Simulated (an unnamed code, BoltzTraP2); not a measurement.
# Strain and the band edges of LaN

What does a small strain do to the gap and valleys of LaN? The cell was relaxed beforehand at this level; its volume lies 5.1 % under that of the starting entry.

Method: DFT LDA, scalar-relativistic, plane waves, PAW, in the unnamed code.

**1. The starting structure**

The structure is hexagonal, space group P6_3mc (No. 186). Conventional cell: a = 4.101 Å, b = 4.101 Å, c = 5.720 Å, α = 90.00°, β = 90.00°, γ = 120.00°. Nearest to La lie 4 N at 2.41 to 2.43 Å. Nearest to N lie 4 La at 2.41 to 2.43 Å. Farther neighbours and most contacts between anions are not listed.

**2. Tight relaxation**

The runs that follow take small differences, which need a base closer to rest than an ordinary relaxation gives.

File input.yaml:

```yaml
crystal:
  lattice:
    - [4.1008591589, -2.862e-07, 0.0]
    - [-2.0504293316, 3.5514483521, 0.0]
    - [0.0, 0.0, 5.7199832041]
  atoms:
    - { symbol: La, position: [0.3333333333, 0.6666666667, 0.9927336535] }
    - { symbol: La, position: [0.6666666667, 0.3333333333, 0.4927336535] }
    - { symbol: "N", position: [0.3333333333, 0.6666666667, 0.4172663465] }
    - { symbol: "N", position: [0.6666666667, 0.3333333333, 0.9172663465] }
kpoints:
  mp_grid: { grid: [9, 9, 6] }
hamiltonian:
  xc: lda
scf:
  occupations: { method: fixed }
output:
  forces: true
  stress: true
  eigenvalues: true
relax:
  adjacent_minimum: "off"
  f_tol: 0.001
  max_steps: 60
  cell: { stress_tol: 0.01 }
```

Launch:

```sh
> dft run input.yaml --threads 2 --pin off --max-ram 5120MiB --backend cpu --events-out ev --progress --plain --runs-dir out
```

Numbers of over 12 decimals in the logs are rounded to 6 here.

Output:

```text
Engine: dft, x86_64-unknown-linux-gnu
Pseudopotentials: kind: paw
Pseudopotential: La, paw, valence charge 11, recommended cutoff 420 eV (normal), La.paw
Pseudopotential: N, paw, valence charge 5, recommended cutoff 420 eV (normal), N.paw
Functional definition: SPW92
  exchange = slater_x
  correlation = pw_c
Crystal: 4 atoms, lattice volume = 83.306 Å³
Basis set: ecut = 420 eV, 1639 PW (Γ)
[...]
cell:  # Å, volume = 83.3058 Å³
    - [4.100859, -2.8619626392125056e-7, 0.0]
    - [-2.050429, 3.551448, 0.0]
    - [0.0, 0.0, 5.7199832041]
  atoms:
    - { symbol: La, position: [0.333333, 0.666667, 0.9927336535] }
    - { symbol: La, position: [0.666667, 0.333333, 0.4927336535] }
    - { symbol: N, position: [0.333333, 0.666667, 0.4172663465] }
    - { symbol: N, position: [0.666667, 0.333333, 0.9172663465] }
[key lines of the parts left out:]
SCF converged after 6 iterations
Free energy (F): -12905.377366 eV
Fermi energy:    10.025839 eV
P = ⅓ Tr σ = 0.0007 GPa (0.007 kbar)
```

Elapsed: 4.8 s, on 2 threads of Intel Xeon 6975P-C (Granite Rapids), shared host; peak memory 0.43 GiB; 9.2 s of CPU time.

Little changed from the start: no atom moved by 0.005 Å and no cell edge by 0.1 %.

This step gave:

* free energy: -12905.3774 eV
* pressure: 7.42e-4 GPa
* energy per atom: -3226.3443 eV
* volume per atom: 20.83 Å³
* VBM k: 0.3333, 0.3333, 0
* CBM k: 0, 0, 0
* gap on the ground-state mesh: 0.9263 eV
* direct gap on the ground-state mesh: 1.269 eV

**3. Effective masses**

The curvature is taken from levels at small steps around each extremum, in 13 directions and at two step lengths.

input.yaml, the sections that differ from step 2:

```yaml
scf:
  occupations: { method: gaussian, width: 0.01 }
  n_extra_bands: 10
output:
  eigenvalues: true
  eigenstates:
    kpoints:
      - [0.0, 0.0, 0.0]
      - [0.005221376, -0.002610688, 0.0]
      - [0.0, 0.004521844, 0.0]
      - [0.0, 0.0, 0.007282909]
      - [0.00369207, 0.001351392, 0.0]
      - [0.003692071, -0.005043462, 0.0]
      - [0.00369207, -0.001846035, 0.005149794]
      - [0.00369207, -0.001846035, -0.005149794]
      [... 257 more points cut here ...]
checkpoint:
  read: start.run
  write: ck
  compress: false
  write_wavefunctions: false
  write_every: 100000
# crystal, kpoints, hamiltonian: as in step 2
# relax: removed
```

Output:

```text
[...]
Crystal: 4 atoms, lattice volume = 83.306 Å³
Basis set: ecut = 420 eV, 1639 PW (Γ)
Bands: 26, of which v1, the nominal top of the filled ones, is band 16 counted from 1 (15 counted from 0)
Symmetry: 12 space group operations
[...]
k-points: 48 of 486 (time reversal used)
[...]
--- Band table (eV; the first three rows and the last of 48) ---
  k-point 0: bands = [... 12 lower, 8.0848, 8.0848, 8.4046, 9.5850, 10.9521, 12.5383, 12.5383, 13.1114, ... 6 higher]
  k-point 1: bands = [... 12 lower, 8.0078, 8.0078, 8.1158, 9.2119, 11.2159, 12.6746, 12.6746, 12.9425, ... 6 higher]
  k-point 2: bands = [... 12 lower, 7.7635, 7.8226, 7.8226, 8.4527, 11.6758, 12.5820, 12.9733, 12.9733, ... 6 higher]
  k-point 47: bands = [... 12 lower, 8.3411, 8.3411, 9.1850, 9.1850, 11.7351, 11.7351, 13.2444, 13.2444, ... 6 higher]
[key lines of the parts left out:]
SCF converged after 2 iterations
Free energy (F): -12905.377366 eV
Fermi energy:    10.489022 eV
```

Run time: 10 s. Hardware: 2 threads; peak memory 0.58 GiB; 20 s of CPU time.

Numbers from this step:

| Property | Result |
| --- | --- |
| gap | 0.9263 eV |
| least direct gap at the extrema | 1.269 eV |

Principal masses from central differences at 0.008 and 0.03 1/Å; none where several bands meet, where no mass tensor could be fitted or where the gap at the point is too small for a parabola. Band extrema:

```tsv
band	point	k1	k2	k3	valleys in the zone	degeneracy	E - E_VBM (eV)	direct gap there (eV)	m1 (m_e)	m2 (m_e)	m3 (m_e)	DOS mass of one valley (m_e)	conductivity mass (m_e)	non-parabolicity (1/eV)
conduction	Γ	0	0	0	1	1	0.9263	1.367	0.391	0.443	0.443	0.425	0.424	-
conduction	K	0.3333	0.3333	0	2	1	1.269	1.269	0.466	0.47	2.55	0.824	0.643	-
conduction	(0,0.4,0)	0	0.3983	0	6	1	1.325	1.914	0.546	0.816	1.25	0.822	0.777	-
valence	K	0.3333	0.3333	0	2	1	0	1.269	1.21	3.47	3.5	2.45	2.15	-
valence	Γ	0	0	0	1	1	-0.4408	1.367	0.273	1.73	1.74	0.937	0.623	-
```

The refined gap is 0.926 eV, within a few meV of the value on the ground-state mesh. Spin–orbit coupling is left out, and with these heavy atoms it can move the edges and change the masses.

**4. Strained cell: uniform, +0.5 %**

Uniform scaling of the cell gives the volume potentials and the stiffness against it.

The cell differs from the one that the last finished run ended in (a 4.101 → 4.121 Å, b 4.101 → 4.121 Å, c 5.720 → 5.749 Å).

File input.yaml:

```yaml
crystal:
  lattice:
    - [4.1213634547, -2.876e-07, 0.0]
    - [-2.0606814783, 3.5692055938, 0.0]
    - [0.0, 0.0, 5.7485831201]
  atoms:
    - { symbol: La, position: [0.3333333333, 0.6666666667, 0.9927336535] }
    - { symbol: La, position: [0.6666666667, 0.3333333333, 0.4927336535] }
    - { symbol: "N", position: [0.3333333333, 0.6666666667, 0.4172663465] }
    - { symbol: "N", position: [0.6666666667, 0.3333333333, 0.9172663465] }
kpoints:
  mp_grid: { grid: [6, 6, 4] }
hamiltonian:
  xc: lda
scf:
  occupations: { method: gaussian, width: 0.01 }
  n_extra_bands: 7
output:
  forces: true
  stress: true
  eigenvalues: true
  eigenstates:
    kpoints:
      - [0.0, 0.0, 0.0]
      - [0.333333333, 0.333333333, 0.0]
      - [-0.398300663, 0.398300663, 0.0]
      - [0.0, -0.398300663, 0.0]
      - [-0.398300663, 0.0, 0.0]
      - [0.333333333, 0.333333333, 0.0]
  write_potential: true
  volumetric_format: npy
relax:
  adjacent_minimum: "off"
  f_tol: 0.002
  max_steps: 30
```

Output:

```text
[...]
--- Relaxed structure (2 steps of the walk, 2 accepted, 0 SCFs on fresh bases) ---
  F+E_penalty+E_count = -12905.37021408 eV   max|allowed force component| = 1.958e-4 eV/Å
  atoms:
    - { symbol: La, position: [0.333333, 0.666667, 0.993285] }
    - { symbol: La, position: [0.666667, 0.333333, 0.493285] }
    - { symbol: N, position: [0.333333, 0.666667, 0.416715] }
    - { symbol: N, position: [0.666667, 0.333333, 0.916715] }
[key lines of the parts left out:]
SCF converged after 5 iterations
Free energy (F): -12905.370214 eV
Fermi energy:    10.262843 eV
P = ⅓ Tr σ = -1.5174 GPa (-15.174 kbar)
```

Wall time 3.3 s (2 threads); peak memory 0.4 GiB.

Hardly anything moved in the relaxation; the energy changed by under 0.2 meV an atom.

From the run's Fermi level; bands 1 to 16 are filled. Levels at the listed points:

```tsv
k1	k2	k3	band 14 (eV)	band 15 (eV)	band 16 (eV)	band 17 (eV)	band 18 (eV)	band 19 (eV)
0	0	0	-2.339	-2.025	-0.9023	0.4808	2.07	2.07
0.3333	0.3333	0	-1.67	-1.67	-0.4808	0.8514	1.41	2.59
-0.3983	0.3983	0	-1.539	-1.282	-1.029	0.9009	1.932	1.934
0	-0.3983	0	-1.539	-1.282	-1.029	0.9009	1.932	1.934
-0.3983	0	0	-1.539	-1.282	-1.029	0.9009	1.932	1.934
0.3333	0.3333	0	-1.67	-1.67	-0.4808	0.8514	1.41	2.59
```

The pressure is -1.52 GPa.

**5. Strained cell: uniform, -0.5 %**

The same strain reversed: the difference of the two runs gives the linear term.

The cell differs from the one that the last finished run ended in (a 4.121 → 4.080 Å, b 4.121 → 4.080 Å, c 5.749 → 5.691 Å).

input.yaml, as its differences from that of step 4:

```diff
@@ -2,5 +2,5 @@
   lattice:
-    - [4.1213634547, -2.876e-07, 0.0]
-    - [-2.0606814783, 3.5692055938, 0.0]
-    - [0.0, 0.0, 5.7485831201]
+    - [4.0803548631, -2.848e-07, 0.0]
+    - [-2.040177185, 3.5336911103, 0.0]
+    - [0.0, 0.0, 5.6913832881]
   atoms:
```

Output:

```text
[...]
Crystal: 4 atoms, lattice volume = 82.062 Å³
Basis set: ecut = 420 eV, 1603 PW (Γ)
Bands: 23, of which v1, the nominal top of the filled ones, is band 16 counted from 1 (15 counted from 0)
Symmetry: 12 space group operations
[...]
k-points: 21 of 144 (time reversal used)
[...]
--- Relaxed structure (3 steps of the walk, 3 accepted, 0 SCFs on fresh bases) ---
  F+E_penalty+E_count = -12905.36991232 eV   max|allowed force component| = 8.725e-5 eV/Å
  atoms:
    - { symbol: La, position: [0.333333, 0.666667, 0.992158] }
    - { symbol: La, position: [0.666667, 0.333333, 0.492158] }
    - { symbol: N, position: [0.333333, 0.666667, 0.417842] }
    - { symbol: N, position: [0.666667, 0.333333, 0.917842] }
[key lines of the parts left out:]
SCF converged after 2 iterations
Free energy (F): -12905.369912 eV
Fermi energy:    10.720585 eV
P = ⅓ Tr σ = 1.6252 GPa (16.252 kbar)
```

Elapsed: 3.7 s, on 2 threads; peak memory 0.4 GiB.

No atom moved by 0.005 Å in the relaxation.

From the run's Fermi level; bands 1 to 16 are filled. Levels at the listed points:

```tsv
k1	k2	k3	band 14 (eV)	band 15 (eV)	band 16 (eV)	band 17 (eV)	band 18 (eV)	band 19 (eV)
0	0	0	-2.471	-2.145	-0.9055	0.4437	2.026	2.026
0.3333	0.3333	0	-1.779	-1.779	-0.4438	0.7589	1.329	2.612
-0.3983	0.3983	0	-1.64	-1.348	-1.075	0.8207	1.859	1.894
0	-0.3983	0	-1.64	-1.348	-1.075	0.8207	1.859	1.894
-0.3983	0	0	-1.64	-1.348	-1.075	0.8207	1.859	1.894
0.3333	0.3333	0	-1.779	-1.779	-0.4438	0.7589	1.329	2.612
```

The pressure is 1.63 GPa.

**6. Strained cell: along x, +0.5 %**

A stretch along x gives the potentials and stresses for that axis.

The cell differs from the one that the last finished run ended in (a 4.080 → 4.121 Å, b 4.080 → 4.106 Å, c 5.691 → 5.720 Å).

input.yaml, as its differences from that of step 5:

```diff
@@ -2,5 +2,5 @@
   lattice:
-    - [4.0803548631, -2.848e-07, 0.0]
-    - [-2.040177185, 3.5336911103, 0.0]
-    - [0.0, 0.0, 5.6913832881]
+    - [4.1213634547, -2.862e-07, 0.0]
+    - [-2.0606814783, 3.5514483521, 0.0]
+    - [0.0, 0.0, 5.7199832041]
   atoms:
```

Output:

```text
[...]
--- Relaxed structure (4 steps of the walk, 3 accepted, 0 SCFs on fresh bases) ---
  F+E_penalty+E_count = -12905.37520140 eV   max|allowed force component| = 1.039e-4 eV/Å
  atoms:
    - { symbol: La, position: [0.332743, 0.665487, 0.992510] }
    - { symbol: La, position: [0.667257, 0.334513, 0.492510] }
    - { symbol: N, position: [0.333423, 0.666846, 0.417490] }
    - { symbol: N, position: [0.666577, 0.333154, 0.917490] }
[key lines of the parts left out:]
SCF converged after 5 iterations
Free energy (F): -12905.375201 eV
Fermi energy:    10.414534 eV
P = ⅓ Tr σ = -0.5577 GPa (-5.577 kbar)
```

Wall time 9 s (2 threads); peak memory 0.43 GiB; 17 s of CPU time.

No atom moved by 0.005 Å in the relaxation.

From the run's Fermi level; bands 1 to 16 are filled. Levels at the listed points:

```tsv
k1	k2	k3	band 14 (eV)	band 15 (eV)	band 16 (eV)	band 17 (eV)	band 18 (eV)	band 19 (eV)
0	0	0	-2.381	-2.05	-0.8966	0.4721	2.028	2.064
0.3333	0.3333	0	-1.704	-1.699	-0.4722	0.8146	1.359	2.611
-0.3983	0.3983	0	-1.574	-1.308	-1.051	0.8752	1.894	1.913
0	-0.3983	0	-1.57	-1.3	-1.038	0.8765	1.875	1.925
-0.3983	0	0	-1.574	-1.308	-1.051	0.8752	1.894	1.913
0.3333	0.3333	0	-1.704	-1.699	-0.4722	0.8146	1.359	2.611
```

**7. Strained cell: along x, -0.5 %**

The opposite sign, so that central differences cancel the even orders.

The cell differs from the one that the last finished run ended in (a 4.121 → 4.080 Å, b 4.106 → 4.096 Å, γ 120.1 → 119.9°).

input.yaml, as its differences from that of step 6:

```diff
@@ -2,4 +2,4 @@
   lattice:
-    - [4.1213634547, -2.862e-07, 0.0]
-    - [-2.0606814783, 3.5514483521, 0.0]
+    - [4.0803548631, -2.862e-07, 0.0]
+    - [-2.040177185, 3.5514483521, 0.0]
     - [0.0, 0.0, 5.7199832041]
```

Output:

```text
[...]
Crystal: 4 atoms, lattice volume = 82.889 Å³
Basis set: ecut = 420 eV, 1639 PW (Γ)
Bands: 23, of which v1, the nominal top of the filled ones, is band 16 counted from 1 (15 counted from 0)
Symmetry: 4 space group operations
[...]
k-points: 39 of 144 (time reversal used)
[...]
--- Relaxed structure (4 steps of the walk, 3 accepted, 0 SCFs on fresh bases) ---
  F+E_penalty+E_count = -12905.37516631 eV   max|allowed force component| = 1.751e-4 eV/Å
  atoms:
    - { symbol: La, position: [0.333951, 0.667902, 0.992900] }
    - { symbol: La, position: [0.666049, 0.332098, 0.492900] }
    - { symbol: N, position: [0.333226, 0.666452, 0.417100] }
    - { symbol: N, position: [0.666774, 0.333548, 0.917100] }
[key lines of the parts left out:]
SCF converged after 5 iterations
Free energy (F): -12905.375166 eV
Fermi energy:    10.564611 eV
P = ⅓ Tr σ = 0.5721 GPa (5.721 kbar)
```

The job ended after 8.2 s (2 threads; peak memory 0.43 GiB; 16 s of CPU time).

Hardly anything moved in the relaxation; the energy changed by under 0.2 meV an atom.

From the run's Fermi level; bands 1 to 16 are filled. Levels at the listed points:

```tsv
k1	k2	k3	band 14 (eV)	band 15 (eV)	band 16 (eV)	band 17 (eV)	band 18 (eV)	band 19 (eV)
0	0	0	-2.426	-2.118	-0.9125	0.4539	2.033	2.071
0.3333	0.3333	0	-1.749	-1.744	-0.4539	0.7976	1.379	2.589
-0.3983	0.3983	0	-1.604	-1.323	-1.053	0.8484	1.892	1.924
0	-0.3983	0	-1.608	-1.331	-1.067	0.8468	1.901	1.92
-0.3983	0	0	-1.604	-1.323	-1.053	0.8484	1.892	1.924
0.3333	0.3333	0	-1.749	-1.744	-0.4539	0.7976	1.379	2.589
```

**8. Strained cell: along z, +0.5 %**

A stretch along z gives the potentials and stresses for that axis.

The cell differs from the one that the last finished run ended in (a 4.080 → 4.101 Å, c 5.720 → 5.749 Å; other edges change by under 0.2 %).

input.yaml, as its differences from that of step 7:

```diff
@@ -2,5 +2,5 @@
   lattice:
-    - [4.0803548631, -2.862e-07, 0.0]
-    - [-2.040177185, 3.5514483521, 0.0]
-    - [0.0, 0.0, 5.7199832041]
+    - [4.1008591589, -2.862e-07, 0.0]
+    - [-2.0504293316, 3.5514483521, 0.0]
+    - [0.0, 0.0, 5.7485831201]
   atoms:
```

Output:

```text
[...]
Crystal: 4 atoms, lattice volume = 83.722 Å³
Basis set: ecut = 420 eV, 1651 PW (Γ)
Bands: 23, of which v1, the nominal top of the filled ones, is band 16 counted from 1 (15 counted from 0)
Symmetry: 12 space group operations
[...]
k-points: 21 of 144 (time reversal used)
[...]
--- Relaxed structure (3 steps of the walk, 3 accepted, 0 SCFs on fresh bases) ---
  F+E_penalty+E_count = -12905.37556896 eV   max|allowed force component| = 8.987e-4 eV/Å
  atoms:
    - { symbol: La, position: [0.333333, 0.666667, 0.993661] }
    - { symbol: La, position: [0.666667, 0.333333, 0.493661] }
    - { symbol: N, position: [0.333333, 0.666667, 0.416339] }
    - { symbol: N, position: [0.666667, 0.333333, 0.916339] }
[key lines of the parts left out:]
SCF converged after 3 iterations
Free energy (F): -12905.375569 eV
Fermi energy:    10.410676 eV
P = ⅓ Tr σ = -0.4319 GPa (-4.319 kbar)
```

The job ended after 3.4 s (2 threads; peak memory 0.41 GiB).

(Part 1 of 2 ends here.)

[Launcher and loader lines and one remark on files are left out of these logs.]

[Logs are printed without paths, hosts, clocks, repeated set-up lines and the standing remarks that a program may print on its own settings, such as how far it seeks lower states.]

[Hosts, paths, dates, database ids (printed as entryN), source tags and the programs' standing remarks are cut or masked in the printed files.]
